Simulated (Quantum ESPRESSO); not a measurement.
## Cs2ThCl6 (P-3m1): the Cl K absorption edge

What does one-electron theory with a core hole give for the Cl K edge of Cs2ThCl6 (P-3m1)?

Main program and level: Quantum ESPRESSO 7.5; X-ray absorption near-edge structure, plane-wave PAW PBEsol, one-electron final states by a Lanczos continued fraction, without spin-orbit coupling.

## 1. The starting structure

The structure is trigonal, space group P-3m1 (No. 164). The conventional cell has a = 7.614 Å, b = 7.614 Å, c = 6.038 Å, α = 90.00°, β = 90.00°, γ = 120.00°. Nearest to Th lie 6 Cl at 2.81 Å. Nearest to Cs lie 12 Cl at 3.62 to 3.81 Å. Cl has 1 Th at 2.81 Å and 4 Cs at 3.62 to 3.81 Å nearest. Farther neighbours and most contacts between anions are not listed.

## 2. Ground state of the crystal

A plain self-consistent run shows whether there is a gap, which decides the set-up of the core-hole run.

Contents of scf.in:

```
&control
   calculation='scf', prefix='x', pseudo_dir='../pp', outdir='tmp', tprnfor=.true.
/
&system
   ibrav=0, nat=9, ntyp=4, nbnd=44
   ecutwfc=88, ecutrho=490
   occupations='smearing', smearing='mv', degauss=0.015
/
&electrons
   conv_thr=9.0e-08, electron_maxstep=120
   mixing_beta=0.5
/
ATOMIC_SPECIES
Th 1.0 Th.pbesol-spfn-kjpaw.UPF
Cs 1.0 Cs.pbesol-spn-kjpaw.UPF
Cl3 1.0 Cl.pbesol-nl-kjpaw.UPF
Cl 1.0 Cl.pbesol-nl-kjpaw.UPF
CELL_PARAMETERS angstrom
  7.61400000 0.00000000 0.00000000
  -3.80700000 6.59391742 0.00000000
  0.00000000 0.00000000 6.03800000
ATOMIC_POSITIONS crystal
Th   0.00000000 0.00000000 0.00000000
Cs   0.66666667 0.33333333 0.25000000
Cs   0.33333333 0.66666667 0.75000000
Cl3  0.82200000 0.64400000 0.74400000
Cl   0.35600000 0.17800000 0.74400000
Cl   0.82200000 0.17800000 0.74400000
Cl   0.64400000 0.82200000 0.25600000
Cl   0.17800000 0.35600000 0.25600000
Cl   0.17800000 0.82200000 0.25600000
K_POINTS automatic
4 4 5 0 0 0
```

Contents of Th.pbesol-spfn-kjpaw.ld1.in:

```
&input
   title='Th', zed=90., rel=1, iswitch=3, dft='PBESOL',
   config='[Rn] 6d1.0 7s2.0 7p0. 5f1'
/
&inputp
   file_pseudopw='Th.pbesol-spfn-kjpaw.UPF', author='',
   lpaw=.true.,
   pseudotype=3,
   lloc=-1,
   rcloc=2.1,
   which_augfun='PSQ',
   rmatch_augfun_nc=.true.,
   nlcc=.true.,
   new_core_ps=.true.,
   rcore=1.1,
   tm=.true.,
   lgipaw_reconstruction=.true., use_paw_as_gipaw=.true.
/
8
6S  1  0  2.00  0.00  1.40  1.60  0.0
7S  2  0  2.00  0.00  1.40  1.60  0.0
6P  2  1  6.00  0.00  1.60  2.10  0.0
7P  3  1  0.00  4.00  1.60  2.10  0.0
6D  3  2  1.00  0.00  1.60  2.20  0.0
6D  3  2  0.00  4.80  1.60  2.20  0.0
5F  4  3  1.00  0.00  1.20  1.30  0.0
5F  4  3  0.00  3.10  1.20  1.30  0.0
```

Contents of Cs.pbesol-spn-kjpaw.ld1.in:

```
&input
   title='Cs', zed=55., rel=1, iswitch=3, dft='PBESOL',
   config='[Xe] 6s1 6p0 5d-1 4f-1'
/
&inputp
   file_pseudopw='Cs.pbesol-spn-kjpaw.UPF', author='',
   lpaw=.true.,
   pseudotype=3,
   lloc=-1,
   rcloc=2.0,
   which_augfun='PSQ',
   rmatch_augfun_nc=.true.,
   nlcc=.true.,
   new_core_ps=.true.,
   rcore=1.6,
   tm=.true.,
   lgipaw_reconstruction=.true., use_paw_as_gipaw=.true.
/
9
5S  1  0  2.00  0.00  1.60  2.10  0.0
6S  2  0  1.00  0.00  1.60  2.10  0.0
6S  2  0  0.00  1.00  1.60  2.10  0.0
5P  2  1  6.00  0.00  1.60  2.30  0.0
6P  3  1  0.00  6.00  1.60  2.30  0.0
5D  3  2  0.00  0.30  1.50  2.10  0.0
5D  3  2  0.00  4.05  1.50  2.10  0.0
4F  4  3  0.00  0.05  1.50  2.10  0.0
4F  4  3  0.00  4.05  1.50  2.10  0.0
```

Contents of Cl.pbesol-nl-kjpaw.ld1.in:

```
&input
   title='Cl', zed=17., rel=1, iswitch=3, dft='PBESOL',
   config='[Ne] 3s2 3p5 3d-1'
/
&inputp
   file_pseudopw='Cl.pbesol-nl-kjpaw.UPF', author='',
   lpaw=.true.,
   pseudotype=3,
   lloc=2,
   which_augfun='PSQ',
   rmatch_augfun_nc=.true.,
   nlcc=.true.,
   new_core_ps=.true.,
   rcore=1.3,
   tm=.true.,
   lgipaw_reconstruction=.true., use_paw_as_gipaw=.true.
/
5
3S  1  0  2.00  0.00  1.20  1.30  0.0
3S  1  0  0.00  6.20  1.20  1.30  0.0
3P  2  1  5.00  0.00  1.30  1.60  0.0
3P  2  1  0.00  3.20  1.30  1.60  0.0
3D  3  2  0.00  1.50  1.10  1.10  0.0
```

The run is started by

```
$ OMP_NUM_THREADS=1 mpirun --oversubscribe --bind-to none -np 4 pw.x -nk 4 -in scf.in > scf.out
```

What it wrote:

```text
     [... banner and references ...]
using ibrav=0 with symmetry is DISCOURAGED, use correct ibrav instead

     G-vector sticks info
     --------------------

     Using Slab Decomposition

     bravais-lattice index     =            0
     lattice parameter (alat)  =      14.3884  a.u.
     unit-cell volume          =    2045.7195 (a.u.)^3
     number of atoms/cell      =            9
     number of atomic types    =            4
     number of electrons       =        72.00
     number of Kohn-Sham states=           44
     kinetic-energy cutoff     =      88.0000  Ry
     charge density cutoff     =     490.0000  Ry
     scf convergence threshold =      9.0E-08
     mixing beta               =       0.5000
     number of iterations used =            8  plain     mixing
     Exchange-correlation= SLA  PW   PSX  PSC
                           (   1   4  10   8   0   0   0)

     celldm(1)=  14.388375  celldm(2)=   0.000000  celldm(3)=   0.000000
     celldm(4)=   0.000000  celldm(5)=   0.000000  celldm(6)=   0.000000

     crystal axes: (cart. coord. in units of alat)
               a(1) = (   1.000000   0.000000   0.000000 )
               a(2) = (  -0.500000   0.866025   0.000000 )
               a(3) = (   0.000000   0.000000   0.793013 )

     reciprocal axes: (cart. coord. in units 2 pi/alat)
               b(1) = (  1.000000  0.577350 -0.000000 )
               b(2) = (  0.000000  1.154701  0.000000 )
               b(3) = (  0.000000 -0.000000  1.261014 )

     PseudoPot. #1 for Th:     Pseudo is Projector augmented-wave + core cor, Zval = 12.0

     PseudoPot. #2 for Cs:     Pseudo is Projector augmented-wave + core cor, Zval =  9.0

     PseudoPot. #3 for Cl:     Pseudo is Projector augmented-wave + core cor, Zval =  7.0

     PseudoPot. #4 for Cl:     Pseudo is Projector augmented-wave + core cor, Zval =  7.0

     atomic species   valence    mass     pseudopotential
     Th               12.00     1.00000     Th( 1.00)
     Cs                9.00     1.00000     Cs( 1.00)
     Cl3               7.00     1.00000     Cl( 1.00)
     Cl                7.00     1.00000     Cl( 1.00)

      2 Sym. Ops. (no inversion) found

   Cartesian axes

     site n.     atom                  positions (alat units)
         1        Th     tau(   1) = (   0.0000000   0.0000000   0.0000000  )
         2        Cs     tau(   2) = (   0.5000000   0.2886751   0.1982532  )
         3        Cs     tau(   3) = (  -0.0000000   0.5773503   0.5947597  )
         4        Cl3    tau(   4) = (   0.5000000   0.5577204   0.5900016  )
         5        Cl     tau(   5) = (   0.2670000   0.1541525   0.5900016  )
         6        Cl     tau(   6) = (   0.7330000   0.1541525   0.5900016  )
         7        Cl     tau(   7) = (   0.2330000   0.7118729   0.2030113  )
         8        Cl     tau(   8) = (   0.0000000   0.3083050   0.2030113  )
         9        Cl     tau(   9) = (  -0.2330000   0.7118729   0.2030113  )

     number of k points=    27  Marzari-Vanderbilt smearing, width (Ry)=  0.0150
                       cart. coord. in units 2pi/alat
        k(    1) = (   0.0000000   0.0000000   0.0000000), wk =   0.0250000
        k(    2) = (   0.0000000   0.0000000   0.2522027), wk =   0.0500000
        k(    3) = (   0.0000000   0.0000000   0.5044054), wk =   0.0500000
        k(    4) = (   0.0000000   0.2886751   0.0000000), wk =   0.0500000
        k(    5) = (   0.0000000   0.2886751   0.2522027), wk =   0.0500000
[...]
k(   25) = (   0.5000000   0.0000000   0.2522027), wk =   0.1000000
        k(   26) = (  -0.2500000   0.4330127  -0.5044054), wk =   0.1000000
        k(   27) = (   0.5000000   0.0000000   0.5044054), wk =   0.1000000

     Dense  grid:   374625 G-vectors     FFT dimensions: ( 108, 108,  81)

     Smooth grid:   228165 G-vectors     FFT dimensions: (  90,  90,  72)

[...]
total energy              =   -2240.52849829 Ry
     estimated scf accuracy    <       0.81863353 Ry

     iteration #  2     ecut=    88.00 Ry     beta= 0.50
     Davidson diagonalization with overlap
     ethr =  1.14E-03,  avg # of iterations =  5.3

     negative rho (up, down):  2.784E-02 0.000E+00

     total energy              =   -2240.72621194 Ry
     estimated scf accuracy    <       0.71065487 Ry

     iteration #  3     ecut=    88.00 Ry     beta= 0.50
     Davidson diagonalization with overlap
     ethr =  9.87E-04,  avg # of iterations =  2.0

     negative rho (up, down):  4.403E-02 0.000E+00

     total energy              =   -2240.87175013 Ry
     estimated scf accuracy    <       0.02493514 Ry

     iteration #  4     ecut=    88.00 Ry     beta= 0.50
     Davidson diagonalization with overlap
     ethr =  3.46E-05,  avg # of iterations =  8.5

     negative rho (up, down):  2.412E-02 0.000E+00

     total energy              =   -2240.89200912 Ry
     estimated scf accuracy    <       0.01421383 Ry

     iteration #  5     ecut=    88.00 Ry     beta= 0.50
     Davidson diagonalization with overlap
     ethr =  1.97E-05,  avg # of iterations =  2.1

     negative rho (up, down):  1.254E-02 0.000E+00

     total energy              =   -2240.89336975 Ry
     estimated scf accuracy    <       0.00719569 Ry

[...]
c_bands:  3 eigenvalues not converged
[...]
c_bands:  1 eigenvalues not converged
[...]
c_bands:  1 eigenvalues not converged
     c_bands:  1 eigenvalues not converged
     c_bands:  1 eigenvalues not converged
[...]
total energy              =   -2240.89727277 Ry
[...]
iteration # 16     ecut=    88.00 Ry     beta= 0.50
     Davidson diagonalization with overlap
     ethr =  1.71E-09,  avg # of iterations =  4.3

     total energy              =   -2240.89727281 Ry
     estimated scf accuracy    <       0.00000141 Ry

     iteration # 17     ecut=    88.00 Ry     beta= 0.50
     Davidson diagonalization with overlap
     ethr =  1.71E-09,  avg # of iterations =  1.0

     total energy              =   -2240.89727249 Ry
     estimated scf accuracy    <       0.00000108 Ry

     iteration # 18     ecut=    88.00 Ry     beta= 0.50
     Davidson diagonalization with overlap
     ethr =  1.50E-09,  avg # of iterations =  2.0

     End of self-consistent calculation

          k = 0.0000 0.0000 0.0000 ( 28583 PWs)   bands (ev):

   -35.8745 -16.4869 -16.4720 -13.8411 -13.8411 -13.7892 -10.5049 -10.1802
   -10.1802  -9.9470  -9.8554  -9.8554  -3.4275  -3.4270  -3.4270  -3.2925
    -3.2925  -3.2876  -0.0609   0.6625   0.6625   0.7045   0.8878   1.1308
     1.1308   1.2851   1.2851   1.4416   1.4416   1.6875   2.0320   2.0455
     2.0455   2.1000   2.1000   2.3487   6.1929   6.3279   6.3279   6.3553
     6.5686   6.5771   6.5772   6.8481

     [... bands of 26 further k-points ...]

     the Fermi energy is     3.3017 ev

!    total energy              =   -2240.89727260 Ry
     total all-electron energy =    -89549.181304 Ry
     estimated scf accuracy    <       0.00000003 Ry
     smearing contrib. (-TS)   =       0.00000000 Ry
     internal energy E=F+TS    =   -2240.89727260 Ry

     The total energy is F=E-TS. E is the sum of the following terms:
     one-electron contribution =     -53.47460718 Ry
     hartree contribution      =      59.56775367 Ry
     xc contribution           =    -178.15151863 Ry
     ewald contribution        =    -267.70959752 Ry
     one-center paw contrib.   =   -1801.12930294 Ry

     convergence has been achieved in  18 iterations

     Forces acting on atoms (cartesian axes, Ry/au):

     atom    1 type  1   force =     0.00000000   -0.00000326   -0.00000149
     atom    2 type  2   force =     0.00000000    0.00000239    0.00124561
     atom    3 type  2   force =     0.00000000    0.00000316   -0.00125305
     atom    4 type  3   force =     0.00000000    0.04183507    0.02946327
     atom    5 type  4   force =    -0.03622991   -0.02092074    0.02946091
     atom    6 type  4   force =     0.03622991   -0.02092074    0.02946091
     atom    7 type  4   force =     0.03622786    0.02091795   -0.02945984
     atom    8 type  4   force =     0.00000000   -0.04183178   -0.02945647
     atom    9 type  4   force =    -0.03622786    0.02091795   -0.02945984

     Total force =     0.125344     Total SCF correction =     0.000464

     XML data file, charge density, pseudopotentials, collected wavefunctions

=------------------------------------------------------------------------------=
   JOB DONE.
=------------------------------------------------------------------------------=
```

The job ended after 9.8 min (4 MPI ranks of Arm Neoverse V1, shared host; peak memory 1.3 GiB).

Absorbing atoms carry a label of their own (element plus a letter or digit), as the spectrum program needs them as separate species.

The mesh shows a gap of 3.83 eV, so the hole is first treated in a charged cell, without the excited electron.

## 3. Spectrum without a core hole, Cl atom 4

This cheap baseline ignores the attraction of the hole: it shows the absorber's empty states as they are in the ground state.

The absorber has 1 Th at 2.81 Å (terminal, site symmetry m).

Contents of xspectra.in:

```
&input_xspectra
   calculation='xanes_dipole', edge='K'
   prefix='x', outdir='tmp', xiabs=3, xe0=4.2622
   xonly_plot=.false., x_save_file='xanes.sav'
   xniter=3000, xcheck_conv=20, xerror=0.005
   xcoordcrys=.false., xepsilon(1)=1, xepsilon(2)=0, xepsilon(3)=0
/
&plot
   xnepoint=413, xemin=-10, xemax=45, terminator=.true., cut_occ_states=.true.
   xgamma=0.4
/
&pseudos
   filecore='../Cl.wfc'
/
&cut_occ
   cut_desmooth=0.1, cut_stepl=0.05, cut_stepu=0.05, cut_ierror=1e-5
/
3 3 4 0 0 0
```

The run is started by

```
$ OMP_NUM_THREADS=1 mpirun --oversubscribe --bind-to none -np 4 xspectra.x -nk 4 -in xspectra.in > xspectra.out
```

What it wrote:

```text
     [... banner and references ...]
Reading input_file

     calculation: xanes_dipole

     xepsilon  [cartesian coordinates]:   1.000000   0.000000   0.000000

     xonly_plot: FALSE
        => complete calculation: Lanczos + spectrum plot

     filecore (core-wavefunction file): ../Cl.wfc

     main plot parameters:
        cut_occ_states: TRUE
        gamma_mode:  constant
        -> using xgamma [eV]:  0.40
        xemin [eV]: -10.00
        xemax [eV]:  45.00
        xnepoint:  413
        xe0 [eV]:   4.262200 (energy zero read in input file)

[...]
Results of STEP 1 successfully written in x_save_file
     x_save_file name:
     ->  xanes.sav
     x_save_file version:  2

     ... End STEP 1 ...

     ... Begin STEP 2 ...

     The spectrum is calculated using the following parameters:
        xe0 [eV]:    4.2622
        the occupied states are elimintate from the spectrum
        xemin [eV]: -10.00
        xemax [eV]:  45.00
        xnepoint:  413
        constant broadening parameter [eV]:    0.400
        Core level energy [eV]:  -2822.
         (from electron binding energy of neutral atoms in X-ray data booklet)

     Cross-section successfully written in xanes.dat

     ... End STEP 2 ...

                                END JOB XSpectra
```

It took 10 min on 4 MPI ranks; peak memory 1 GiB; 41 min of CPU time.

The Cl K spectrum, Cl atom 4, no core hole (energy from the lowest empty level; intensity scaled to a mean of 1 over the first 20 eV; the points at xe0, where the cut of filled states can leave a spike, are interpolated; polarised curves are means over the symmetry-equivalent atoms):

```csv
E (eV),isotropic,ε ⊥ c,ε ∥ c
-2.0,0.06,0.06,0.06
-1.4,0.09,0.09,0.09
-0.8,0.15,0.15,0.15
-0.2,0.38,0.38,0.37
0.4,0.87,0.88,0.85
1.0,1.08,1.07,1.09
1.6,0.47,0.46,0.50
2.2,0.39,0.40,0.39
2.8,0.63,0.65,0.59
3.4,1.03,1.07,0.96
4.0,1.35,1.39,1.26
4.6,1.40,1.42,1.36
5.2,1.37,1.34,1.44
5.8,1.20,1.14,1.32
6.4,1.08,1.05,1.12
7.0,1.20,1.13,1.33
7.6,1.41,1.29,1.63
8.2,1.41,1.43,1.38
8.8,1.00,1.05,0.89
9.4,0.82,0.87,0.71
10.0,0.79,0.88,0.59
10.6,0.84,0.91,0.72
11.2,0.81,0.78,0.86
11.8,0.72,0.67,0.81
12.4,0.72,0.69,0.78
13.0,0.76,0.75,0.77
13.6,0.68,0.70,0.63
14.2,0.68,0.72,0.60
14.8,0.73,0.74,0.71
15.4,0.90,0.91,0.88
16.0,1.14,1.08,1.26
16.6,1.25,1.21,1.32
17.2,1.25,1.26,1.21
17.8,1.23,1.30,1.08
18.4,1.25,1.33,1.09
19.0,1.33,1.37,1.24
19.6,1.26,1.27,1.25
20.2,1.23,1.19,1.32
20.8,1.15,1.11,1.23
21.4,1.20,1.13,1.34
22.0,1.12,1.10,1.16
22.6,1.05,1.03,1.09
23.2,0.96,0.92,1.03
23.8,0.96,0.95,0.98
24.4,0.91,0.91,0.91
25.0,0.90,0.88,0.94
25.6,0.97,0.95,1.00
26.2,1.02,1.04,0.98
26.8,1.02,1.02,1.01
27.4,0.99,0.98,1.01
28.0,1.02,1.03,1.00
28.6,1.10,1.16,0.98
29.2,1.16,1.21,1.05
29.8,1.11,1.11,1.13
30.4,1.15,1.15,1.15
31.0,1.21,1.15,1.32
31.6,1.11,1.04,1.26
```

Main maxima below 24 eV (height): 0.9 eV (1.09), 4.8 eV (1.40), 8.0 eV (1.48), 17.5 eV (1.28), 18.8 eV (1.34) and 21.3 eV (1.20). A K edge sees empty p states; the first features are Cl p mixed into the empty 5f states of Th, followed by its 6d bands.

## 4. Another broadening

The final state's lifetime shortens with energy, so measured features broaden above the edge; the saved Lanczos coefficients are redrawn with a width that grows.

Contents of xspectra_plot.in:

```
&input_xspectra
   calculation='xanes_dipole', edge='K'
   prefix='x', outdir='tmp', xiabs=3, xe0=4.2622
   xonly_plot=.true., x_save_file='xanes.sav'
   xniter=3000, xcheck_conv=20, xerror=0.005
   xcoordcrys=.false., xepsilon(1)=1, xepsilon(2)=0, xepsilon(3)=0
/
&plot
   xnepoint=413, xemin=-10, xemax=45, terminator=.true., cut_occ_states=.true.
   gamma_mode='variable', gamma_energy(1)=4, gamma_energy(2)=25, gamma_value(1)=0.32, gamma_value(2)=2.5
/
&pseudos
   filecore='../Cl.wfc'
/
&cut_occ
   cut_desmooth=0.1, cut_stepl=0.05, cut_stepu=0.05, cut_ierror=1e-5
/
3 3 4 0 0 0
```

The run is started by

```
$ OMP_NUM_THREADS=1 xspectra.x -in xspectra_plot.in > xspectra_plot.out
```

What it wrote:

```text
     [... banner and references ...]
Reading input_file
     -------------------------------------------------------------------------

     calculation: xanes_dipole

     xonly_plot: TRUE
        => only the spectrum plot

     main plot parameters:
        cut_occ_states: TRUE
        gamma_mode:  variable
        -> first, constant up to point ( 4.00, 0.32) [eV]
        -> then, linear up to point (25.00, 2.50) [eV]
        -> finally, constant up to xemax
        xemin [eV]: -10.00
        xemax [eV]:  45.00
        xnepoint:  413
[...]
xemin [eV]: -10.00
        xemax [eV]:  45.00
        xnepoint:  413
        energy-dependent broadening parameter:
         -> first, constant up to point ( 4.00, 0.32) [eV]
         -> then, linear up to point (25.00, 2.50) [eV]
         -> finally, constant up to xemax
        Core level energy [eV]:  -2822.
         (from electron binding energy of neutral atoms in X-ray data booklet)

     Cross-section successfully written in xanes.dat

     -------------------------------------------------------------------------
                                END JOB XSpectra
     -------------------------------------------------------------------------
[key lines of the parts left out:]
Fermi level [eV]:   2.3487
```

Run time: 3 s. Hardware: 1 MPI rank; peak memory 0.05 GiB.

With a Lorentzian half width 0.32 eV up to 4 eV, rising linearly to 2.5 eV at 25 eV (counted from xe0, 1.9 eV below the zero used here), the maxima are 0.9 eV (1.26), 4.6 eV (1.37), 7.7 eV (1.27) and 18.9 eV (1.15).

## 5. Reference energy of the cell

The photon energy needs a difference of total energies, so the cell and mesh of the coming hole run are first run without a hole.

Contents of scf.in:

```
&control
   calculation='scf', prefix='x', pseudo_dir='../pp', outdir='tmp', tprnfor=.true.
/
&system
   ibrav=0, nat=9, ntyp=3, nbnd=40
   ecutwfc=88, ecutrho=490
   occupations='fixed'
/
&electrons
   conv_thr=9.0e-08, electron_maxstep=120
   mixing_beta=0.5
/
ATOMIC_SPECIES
Th 1.0 Th.pbesol-spfn-kjpaw.UPF
Cs 1.0 Cs.pbesol-spn-kjpaw.UPF
Cl 1.0 Cl.pbesol-nl-kjpaw.UPF
CELL_PARAMETERS angstrom
  0.00000000 0.00000000 -6.03800000
  3.80700000 -6.59391742 0.00000000
  -3.80700000 -6.59391742 0.00000000
ATOMIC_POSITIONS crystal
Th   0.00000000 0.00000000 0.00000000
Cs   0.75000000 0.33333333 0.33333333
Cs   0.25000000 0.66666667 0.66666667
Cl   0.25600000 0.17800000 0.17800000
Cl   0.25600000 0.17800000 0.64400000
Cl   0.25600000 0.64400000 0.17800000
Cl   0.74400000 0.82200000 0.35600000
Cl   0.74400000 0.82200000 0.82200000
Cl   0.74400000 0.35600000 0.82200000
K_POINTS automatic
3 3 3 0 0 0
```

The run is started by

```
$ OMP_NUM_THREADS=1 mpirun --oversubscribe --bind-to none -np 4 pw.x -nk 4 -in scf.in > scf.out
```

What it wrote:

```text
     [... banner and references ...]
[banner, memory and clock lines left out]
using ibrav=0 with symmetry is DISCOURAGED, use correct ibrav instead

     G-vector sticks info

     bravais-lattice index     =            0
     lattice parameter (alat)  =      11.4102  a.u.
     unit-cell volume          =    2045.7195 (a.u.)^3
     number of atoms/cell      =            9
     number of atomic types    =            3
     number of electrons       =        72.00
[...]
Forces acting on atoms (cartesian axes, Ry/au):

     atom    1 type  1   force =     0.00000000   -0.00000000    0.00000000
     atom    2 type  2   force =    -0.00000000   -0.00000000    0.00126815
     atom    3 type  2   force =    -0.00000000   -0.00000000   -0.00126815
[...]
atom    8 type  3   force =    -0.00000000   -0.04181194   -0.02943253
     atom    9 type  3   force =    -0.03621020    0.02090597   -0.02943253

     Total force =     0.125261     Total SCF correction =     0.000484

     XML data file, charge density, pseudopotentials, collected wavefunctions
[key lines of the parts left out:]
!    total energy              =   -2240.89725017 Ry
convergence has been achieved in  14 iterations
```

Run time: 3.9 min. Hardware: 4 MPI ranks; peak memory 1.2 GiB.

Reference energy: -1218378.680 eV with the cores included.

(Continued in part 2 of 3.)

[Banner, clock and machine lines of the logs are left out without a mark of their own.]

[Logs are printed without paths, hosts, clocks, repeated set-up lines and the standing remarks that a program may print on its own settings, such as how far it seeks lower states.]

[Hosts, paths, dates, database ids (printed as entryN), source tags and the programs' standing remarks are cut or masked in the printed files.]

[Lists of maxima count a maximum above −3 eV only where it reaches 4 % of the highest in the window and stands out from its surroundings by 2 % of it (1.5 % where it reaches 55 %); shoulders and weaker maxima are passed over, and of the rest the first, up to two pre-edge ones and the few strongest are named.]
